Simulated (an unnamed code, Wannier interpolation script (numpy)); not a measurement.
# Fe: cost and accuracy of the Hall conductivities

Aim: repeat the whole chain for Fe with tighter settings, and see what each step buys.

Main program and level: unnamed code; PBEsol, plane waves, spinors with spin–orbit coupling; Wannier interpolation.

**What experiment says.** Anomalous Hall conductivity: 1032 S/cm (counted along the magnetisation); bulk iron, as quoted in X. Wang, D. Vanderbilt, J. R. Yates and I. Souza, arXiv:0708.0858 (2007), Table II.

The database entry behind the starting cell differs from later determinations by our own check (an axis about 0.7 % long against later determinations), so it need not match the best structure at ambient conditions.

### 1. The structure

The structure is cubic, space group Im-3m (No. 229). Conventional cell: a = 2.886 Å, b = 2.886 Å, c = 2.886 Å, α = 90.00°, β = 90.00°, γ = 90.00°. Nearest to Fe lie 8 Fe at 2.50 Å.

The cell is taken from the Crystallography Open Database. 

### 2. Self-consistent run, the unnamed code

Anomalous and spin Hall currents need spin–orbit coupling here, so the states are spinors from the start. The run fixes the density and the energy scale for the windows of the Wannier step. With the coupling on, the direction of the moments lowers the symmetry and decides which components may be finite. A path through the zone is solved too, as a test for the model.

Starting order: parallel moments, majority spin along (0.00, 0.00, 1.00).

Input file input.yaml:

```yaml
crystal:
  lattice:
    - [-1.443, 1.443, 1.443]
    - [1.443, -1.443, 1.443]
    - [1.443, 1.443, -1.443]
  atoms:
    - { symbol: Fe, position: [0.0, 0.0, 0.0], spin: 2.8, spin_axis: [0.0, 0.0, 1.0] }
kpoints:
  mp_grid: { grid: [8, 8, 8] }
  band_path:
    path:
      - [0.0, 0.0, 0.0]
      - [0.5, -0.5, 0.5]
      - [0.0, 0.0, 0.5]
      - [0.0, 0.0, 0.0]
      - [0.25, 0.25, 0.25]
      - [0.5, -0.5, 0.5]
    npoints: 15
scf:
  occupations: { method: fermi_dirac, width: 0.05 }
  n_extra_bands: 12
  max_iter: 120
hamiltonian:
  xc: pbesol
  pseudopotentials: { kind: nc_fr }
magnetization:
  noncollinear: true
  spin_orbit: true
basis:
  ecutwfc: 860.0
output:
  write_bands: true
  eigenvalues: true
checkpoint:
  write: ck
```

Run with:

```bash
dft run input.yaml --threads 2 --pin off --max-ram 5120MiB --backend cpu --events-out ev --progress --plain --runs-dir out
```

Numbers of over 12 decimals in the logs are rounded to 6 here.

The program printed:

```text
Warning: basis.ecutwfc = 860 eV is below the records' recommended 1224.512381 eV, and the density's cutoff is lower with it unless basis.ecutrho_ratio is high enough to keep the records' density cutoff: compare with a run at a higher cutoff
scf.n_extra_bands = 12 over 16 filled bands (N_el = 16.0): the run solves 28 bands
Engine: dft, aarch64-unknown-linux-gnu
Pseudopotentials: kind: nc_fr
[...]
k-point 0: bands = [... 12 lower, 14.8450, 15.9950, 16.0020, 17.1634, 17.1857, 17.2163, 18.9855, 18.9868, ... 8 higher]
  k-point 1: bands = [... 12 lower, 15.1450, 15.8749, 16.0527, 16.9997, 17.1384, 17.5529, 18.8125, 19.0401, ... 8 higher]
  k-point 2: bands = [... 12 lower, 15.8466, 15.9398, 16.0959, 16.5641, 16.8169, 18.4548, 18.7060, 19.1002, ... 8 higher]
  k-point 58: bands = [... 12 lower, 17.0135, 17.0479, 17.0824, 19.7132, 19.7490, 19.7833, 26.3916, 26.4583, ... 8 higher]
[key lines of the parts left out:]
SCF converged after 12 iterations
Magnetization: |M| = 2.4306 μB,  M = (-0.0000, +0.0000, +2.4306) μB
Free energy (F): -3405.699626 eV
Fermi energy:    17.110182 eV
```

The job ended after 9 s (2 threads of Arm Neoverse V2, shared host; peak memory 0.33 GiB).

Numbers from this step:

```yaml
fermi_energy: 17.11 eV
magnetization: 2.431 μB
```

The run ends ferromagnetic, in the typed pattern.

The cutoff lies under the one recommended for these potentials, to save time; total energies need not be converged at it.

### 3. Wannier functions

The dense sums are done on a tight-binding model made from this coarse mesh. The frozen window covers the Fermi energy, where the model has to be best; the outer window reaches high to give the trial orbitals states to project on.

Trial orbitals: Fe 4s, Fe 4p and Fe 3d (18 spinor functions). The windows are counted from the Fermi energy of the run before: outer to 47.4 eV above it, frozen to 2.0 eV.

input.yaml, the sections that differ from step 2:

```yaml
kpoints:
  mp_grid: { grid: [8, 8, 8] }
checkpoint:
  read: ck
  post_process_only: true
output:
  wannier:
    kmesh: [5, 5, 5]
    projections:
      - { species: Fe, l: s, shell: 4 }
      - { species: Fe, l: p, shell: 4 }
      - { species: Fe, l: d, shell: 3 }
    seedname: w
    disentanglement:
      window: [8.78, 64.53]
      frozen_window: [8.78, 19.11]
      conv_tol: 1.0e-07
      mix: 1.0
    minimise: true
    conv_tol: 1.0e-05
    max_iter: 1500
    write_tb: true
    ahc: { kmesh: [25, 25, 25], sigma_tolerance_s_per_cm: 25.0 }
# crystal, scf, hamiltonian, magnetization, basis: as in step 2
```

The program printed:

```text
[...]
Fe: the file doesn't list 4p, so it is added from the neutral free atom
[...]
Crystal: 1 atoms, lattice volume = 12.019 Å³
Basis set: ecut = 860 eV, 675 PW (Γ)
Bands: 28, of which v1, the nominal top of the filled ones, is band 16 counted from 1 (15 counted from 0)
Symmetry: 8 space group operations + 8 with time reversal
[...]
k-points: 59 of 512 (time reversal used)
[...]
WARN: <dir> 222 periodic images of 222 elements of H(R) lie 4.88e-4 to 1.95e-3 Å beyond their element's nearest image, near the 9.77e-4 Å window within which an element is shared among its images; whether they share it moves the interpolated H(k) by 1.7e-2 eV (Frobenius norm, root mean square over the Brillouin zone); at the model's own mesh points H(k) does not change
[key lines of the parts left out:]
Magnetization: |M| = 2.4306 μB,  M = (-0.0000, -0.0000, +2.4306) μB
Free energy (F): -3405.699626 eV
Fermi energy:    17.110182 eV
```

Run time: 43 s. Hardware: 2 threads; peak memory 0.49 GiB.

Read from the output:

* gauge-invariant spread: 9.872 Å²
* total spread: 12.24 Å²
* line searches of the spread: 43
* subspace iterations: 28
* mean miss of frozen states between mesh points: 0.008107 eV

The run warns that some states missed the solver's threshold; the test on the path below shows whether that reached the model.

### 4. Interpolation on dense meshes

The Berry curvature peaks sharply where spin–orbit coupling splits states near the Fermi energy, so the sum is repeated on finer meshes, and a temperature smooths the occupation step.

A script picks the subspace from the projections, lowers the spread by a short descent, and takes spin and orbital operators from the orthonormalised projections. Pairs of states closer than 0.02 eV are damped in the spin and orbital sums (the key broadening serves the optics alone). Meshes are rounded to multiples of the Wannier mesh, and the results are averaged over the point group, which imposes its zeros and equalities. The tops of the windows are set anew from the energies on the Wannier mesh. Vectors are given as (σ_yz, σ_zx, σ_xy). The axis is that of the majority spin, which the programs print as a positive magnetization (up less down electrons); the magnetic moment of electrons points against their spin, so papers that count along it give the other sign.

Input file berry.in:

```
seed = w
model = projections
fermi_energy = 17.11018
temperature = 300
threads = 2
electrons = 8
moments = -0.000 -0.000 2.402
meshes = 25 25 25  60 60 60  90 90 90
reduce_mesh = true
outer_window = 8.78 61.54
frozen_window = 8.78 19.11
subspace_iterations = 15
spread_steps = 150
start = atomic
broadening = 0.1
plane = -0.0 -0.5 -0.5  0 1 0  0 0 1
plane_points = 61
node_window = 0.2
node_mesh = 14
tight_binding_limit = true
bands_file = bands.tsv
path = 0 0 0  0.5 -0.5 0.5  -0 0 0.5  0 0 0  0.25 0.25 0.25  0.5 -0.5 0.5
check_window = 1.5
```

Run with:

```bash
python berry.py berry.in
```

The program printed:

```text
Wannier interpolation of Berry-phase quantities

 bands 44, functions 18, k-points 125 (5 5 5), neighbours 12
 states in the outer window: 28 to 35; frozen: 8 to 12
 subspace: Omega_I = 10.2479 A^2 after 15 iterations; least singular value of the projections 7.72e-02; spread descent 22 steps; share on the trial orbitals 0.9893
 total spread 16.6357 A^2
   n      centre (A)                     spread (A^2)
   1    0.0000    0.0000    0.0000     1.3169
   2    0.0000    0.0000    0.0000     1.3695
   3    0.0000    0.0000    0.0000     1.4833
   4    0.0000    0.0000    0.0000     1.5650
   5    0.0000    0.0000    0.0000     1.4833
   6    0.0000    0.0000    0.0000     1.5623
[...]
sums are averaged over 16 operations of the point group (8 with time reversal)
 Fermi level of the model for 8 electrons at 300 K: 17.1132 eV (+3 meV from the typed one)

 bands on the path within 1.5 eV of the Fermi level: miss against the run's own, r.m.s. 36.9 meV, largest 307 meV (694 levels)
 model ready after 5 s

 anomalous Hall conductivity at the Fermi level (S/cm)
   mesh            T = 0: yz          zx          xy    |  T: yz          zx          xy       seconds   points summed
   25   25   25          0.0         0.0      -695.8  |         0.0         0.0      -624.2       3.5     15625
   60   60   60          0.0         0.0      -793.5  |         0.0         0.0      -701.6       4.5     20375
   90   90   90          0.0         0.0      -759.0  |         0.0         0.0      -668.9      13.3     60000
 mesh 25 25 25: spin Hall z:xy x:yz y:zx      85.8    1275.4    1068.6; orbital    1603.4    1680.5    1711.3; Nernst   0.000   0.000   0.070
 mesh 60 60 60: spin Hall z:xy x:yz y:zx      97.4     909.0     857.7; orbital    1727.6    1791.9    1779.7; Nernst   0.000   0.000   1.673
 mesh 90 90 90: spin Hall z:xy x:yz y:zx      75.6     942.1     945.2; orbital    1688.4    1824.0    1740.8; Nernst   0.000   0.000   0.427
 without the off-diagonal position elements, mesh 60 60 60, at T:         0.0         0.0      -696.8
 largest part removed by the averaging on the shifted mesh 25 25 25 (noise of model and mesh): ahc 63, shc 593, ohc 166

 at the Fermi level, T = 300 K: states below 8.000, density of states 1.266 /eV a cell
 anomalous Nernst conductivity yz zx xy (A/(m K)):     0.000     0.000     0.427
 plasma energies xx yy zz (eV):    6.304    6.304    6.281
 spin moment of the model (muB):    0.000    0.000    2.462
 orbital moment about the atoms (muB):   0.0000   0.0000   0.0560
 spin Hall conductivity ((hbar/e) S/cm); rows current, columns field
   x         0.0        0.0        0.0
             0.0        0.0      942.1
             0.0     -945.2        0.0
   y         0.0        0.0     -942.1
             0.0        0.0        0.0
           945.2        0.0        0.0
   z         0.0       75.6        0.0
           -75.6        0.0        0.0
             0.0        0.0        0.0
 orbital (atom-centred) Hall conductivity ((hbar/e) S/cm); rows current, columns field
   x         0.0        0.0        0.0
             0.0        0.0     1824.0
             0.0    -1740.8        0.0
   y         0.0        0.0    -1824.0
             0.0        0.0        0.0
          1740.8        0.0        0.0
   z         0.0     1688.4        0.0
         -1688.4        0.0        0.0
             0.0        0.0        0.0
[...]
curvature map on 61 x 61 points: largest |Omega| x y z (A^2)      159.7      159.7      260.9

 touching points of neighbouring bands within 0.2 eV: 34 found (2 s; the search isn't exhaustive)
    k (fractional)              lower band  E-EF (eV)  Chern number
   0.0711   0.4549  -0.0711        7       0.080 line or unresolved
   0.4549   0.0711  -0.0711        7       0.080 line or unresolved
   0.1562  -0.1562  -0.1889        8       0.077 line or unresolved
  -0.1562   0.1562  -0.1889        8       0.077 line or unresolved
   0.1545  -0.1545   0.1706        8       0.098 line or unresolved
  -0.1545   0.1545   0.1706        8       0.098 line or unresolved
   0.2167  -0.2167   0.4527        7      -0.010 line or unresolved
  -0.2167   0.2167   0.4527        7      -0.010 line or unresolved
   0.1804  -0.1804  -0.1578        8       0.093 line or unresolved
  -0.1804   0.1804  -0.1578        8       0.093 line or unresolved
  -0.1058   0.1058   0.1022        8       0.092 line or unresolved
  -0.0973   0.0973   0.0971        8       0.091 line or unresolved
   0.0973  -0.0973   0.0971        8       0.091 line or unresolved
  -0.0972   0.0972  -0.0971        8       0.091 line or unresolved
   0.0972  -0.0972  -0.0971        8       0.091 line or unresolved
   0.0436   0.0436  -0.0436        9       0.109       -1
   0.4726  -0.4726  -0.2221        7       0.030 line or unresolved
  -0.4726   0.4726  -0.2221        7       0.030 line or unresolved
  -0.4721  -0.4721   0.4721        6      -0.051       +1
   0.4782  -0.4782  -0.2231        7       0.038 line or unresolved
  -0.4782   0.4782  -0.2231        7       0.038 line or unresolved
   0.1541  -0.1541   0.1429        8       0.097 line or unresolved
  -0.0711  -0.4549   0.0711        7       0.080 line or unresolved
  -0.4549  -0.0711   0.0711        7       0.080 line or unresolved
  -0.0711  -0.4549   0.4549        7       0.080 line or unresolved
  -0.4549  -0.0711   0.4549        7       0.080 line or unresolved
   0.4601  -0.4601  -0.2190        7       0.007 line or unresolved
  -0.4601   0.4601  -0.2190        7       0.007 line or unresolved
  -0.2231   0.2231  -0.4786        7       0.039 line or unresolved
   0.2231  -0.2231  -0.4786        7       0.039 line or unresolved
   0.4906  -0.4906   0.2245        7       0.049 line or unresolved
  -0.0436  -0.0436   0.0436        9       0.109       +1
   0.2190  -0.2190   0.4599        7       0.007 line or unresolved
  -0.2190   0.2190   0.4599        7       0.007 line or unresolved

 done after 32 s
```

Wall time 32 s (2 threads); peak memory 0.27 GiB.

The model follows the run's bands within 1.5 eV of the Fermi energy to 37 meV r.m.s. and 307 meV at worst, inside the 50 and 400 meV that were set as limits.

On the meshes from coarse to fine the Hall conductivity along the spin axis at 300 K reads -624, -702 and -669 S/cm. The last step changes it by about 5 %.

On the meshes from coarse to fine the spin Hall component z:xy at 300 K reads 86, 97 and 76 (hbar/e) S/cm. The last step changes it by about 29 %, so the sum is not converged.

T = 300 K, mesh [90, 90, 90]. Anomalous Hall conductivity, xy against shift of the Fermi energy, zero at the neutral filling:

```tsv
shift of the Fermi energy (eV)	anomalous Hall conductivity, xy (S/cm)
-1.50	19.5
-1.35	338
-1.20	-286
-1.05	-1150
-0.95	-1384
-0.80	380
-0.65	-94.6
-0.50	-59.1
-0.35	-352
-0.20	-534
-0.05	-615
0.00	-669
0.05	-639
0.20	-530
0.35	-470
0.50	-366
0.65	-331
0.80	-373
0.95	-352
1.05	-353
1.20	-330
1.35	-386
1.50	-382
```

T = 300 K, mesh [90, 90, 90]. Spin Hall conductivity, z:xy against shift of the Fermi energy, zero at the neutral filling:

```tsv
shift of the Fermi energy (eV)	spin Hall conductivity, z:xy ((hbar/e) S/cm)
-1.50	-225
-1.35	-57.3
-1.20	-169
-1.05	165
-0.95	821
-0.80	251
-0.65	-208
-0.50	-1.5
-0.35	178
-0.20	218
-0.05	149
0.00	75.6
0.05	-49.4
0.20	-133
0.35	-144
0.50	-126
0.65	-116
0.80	-106
0.95	-84.7
1.05	-66.9
1.20	-43.6
1.35	-20.6
1.50	9.6
```

### 5. Self-consistent run, the unnamed code

The chain is run anew with the cutoff, the self-consistent mesh, the Wannier mesh and the top of the frozen window raised together, so their effects aren't told apart.

Starting order: parallel moments, majority spin along (0.00, 0.00, 1.00).

input.yaml, the sections that differ from step 3:

```yaml
kpoints:
  mp_grid: { grid: [10, 10, 10] }
  band_path:
    path:
      - [0.0, 0.0, 0.0]
      - [0.5, -0.5, 0.5]
      - [0.0, 0.0, 0.5]
      - [0.0, 0.0, 0.0]
      - [0.25, 0.25, 0.25]
      - [0.5, -0.5, 0.5]
    npoints: 15
basis:
  ecutwfc: 980.0
output:
  write_bands: true
  eigenvalues: true
checkpoint:
  write: ck
# crystal, scf, hamiltonian, magnetization: as in step 3
```

Run with:

```bash
dft run input.yaml --threads 2 --pin off --max-ram 5120MiB --backend cpu --events-out ev --progress --plain --runs-dir out
```

The program printed:

```text
[...]
Crystal: 1 atoms, lattice volume = 12.019 Å³
Basis set: ecut = 980 eV, 887 PW (Γ)
Bands: 28, of which v1, the nominal top of the filled ones, is band 16 counted from 1 (15 counted from 0)
Symmetry: 8 space group operations + 8 with time reversal
[...]
k-points: 102 of 1000 (time reversal used)
[...]
k-point 0: bands = [... 12 lower, 14.8997, 16.0114, 16.0190, 16.9990, 17.0205, 17.0520, 18.9034, 18.9045, ... 8 higher]
  k-point 1: bands = [... 12 lower, 15.0866, 15.9297, 16.0433, 16.9047, 16.9947, 17.2621, 18.7859, 18.9307, ... 8 higher]
  k-point 2: bands = [... 12 lower, 15.6397, 15.8363, 16.0712, 16.5881, 16.8234, 17.8799, 18.6092, 18.9660, ... 8 higher]
  k-point 101: bands = [... 12 lower, 17.0883, 17.1231, 17.1576, 19.5477, 19.5834, 19.6184, 26.4202, 26.4805, ... 8 higher]
[key lines of the parts left out:]
SCF converged after 14 iterations
Magnetization: |M| = 2.2610 μB,  M = (-0.0000, -0.0000, +2.2610) μB
Free energy (F): -3406.673950 eV
Fermi energy:    17.109115 eV
```

Wall time 19 s (2 threads); peak memory 0.4 GiB.

This step gave:

| Quantity | Value |
| --- | --- |
| Fermi energy | 17.11 eV |
| magnetization | 2.261 μB |

The run ends ferromagnetic, in the typed pattern.

Against the run before, the free energy moves by -974 meV an atom.

### 6. The Wannier set

The Wannier step is made anew for this run.

Trial orbitals: Fe 4s, Fe 4p and Fe 3d (18 spinor functions). The windows are counted from the Fermi energy of the run before: outer to 47.4 eV above it, frozen to 3.0 eV.

input.yaml, the sections that differ from step 5:

```yaml
kpoints:
  mp_grid: { grid: [10, 10, 10] }
checkpoint:
  read: ck
  post_process_only: true
output:
  wannier:
    kmesh: [7, 7, 7]
    projections:
      - { species: Fe, l: s, shell: 4 }
      - { species: Fe, l: p, shell: 4 }
      - { species: Fe, l: d, shell: 3 }
    seedname: w
    disentanglement:
      window: [8.8, 64.52]
      frozen_window: [8.8, 20.11]
      conv_tol: 1.0e-07
      mix: 0.5
    minimise: true
    conv_tol: 1.0e-05
    max_iter: 1500
    write_tb: true
    ahc: { kmesh: [21, 21, 21], sigma_tolerance_s_per_cm: 10.0 }
# crystal, scf, hamiltonian, magnetization, basis: as in step 5
```

The program printed:

```text
[...]
Fe: the file doesn't list 4p, so it is added from the neutral free atom
[...]
Crystal: 1 atoms, lattice volume = 12.019 Å³
Basis set: ecut = 980 eV, 887 PW (Γ)
Bands: 28, of which v1, the nominal top of the filled ones, is band 16 counted from 1 (15 counted from 0)
Symmetry: 8 space group operations + 8 with time reversal
[...]
k-points: 102 of 1000 (time reversal used)
[...]
k-point 0: bands = [... 12 lower, 14.8997, 16.0114, 16.0190, 16.9990, 17.0205, 17.0520, 18.9034, 18.9045, ... 8 higher]
  k-point 1: bands = [... 12 lower, 15.0866, 15.9297, 16.0433, 16.9047, 16.9947, 17.2621, 18.7859, 18.9307, ... 8 higher]
  k-point 2: bands = [... 12 lower, 15.6397, 15.8363, 16.0712, 16.5881, 16.8234, 17.8799, 18.6092, 18.9660, ... 8 higher]
  k-point 101: bands = [... 12 lower, 17.0883, 17.1231, 17.1576, 19.5477, 19.5834, 19.6184, 26.4202, 26.4805, ... 8 higher]
[...]
[key lines of the parts left out:]
Magnetization: |M| = 2.2610 μB,  M = (-0.0000, -0.0000, +2.2610) μB
Free energy (F): -3406.673950 eV
Fermi energy:    17.109115 eV
```

Elapsed: 74 s, on 2 threads; peak memory 1.1 GiB; 2.4 min of CPU time.

Read from the output:

* gauge-invariant spread: 10.45 Å²
* total spread: 12.91 Å²
* line searches of the spread: 35
* subspace iterations: 79
* mean miss of frozen states between mesh points: 0.004473 eV

The run warns that some states missed the solver's threshold; the test on the path below shows whether that reached the model.

(Continued in part 2 of 3.)

[Logs and program files are shortened in this print: banners, set-up blocks, solver, clock and traceback lines can be left out without a mark of their own.]

[Logs are printed without paths, hosts, clocks, repeated set-up lines and the standing remarks that a program may print on its own settings, such as how far it seeks lower states.]

[Hosts, paths, dates, database ids (printed as entryN), source tags and the programs' standing remarks are cut or masked in the printed files.]

[Where a cell is said to come from a database of computed structures, the database is the Materials Project.]

[Lattice constants of own cells that a recipe calls measured were typed without a cited source.]
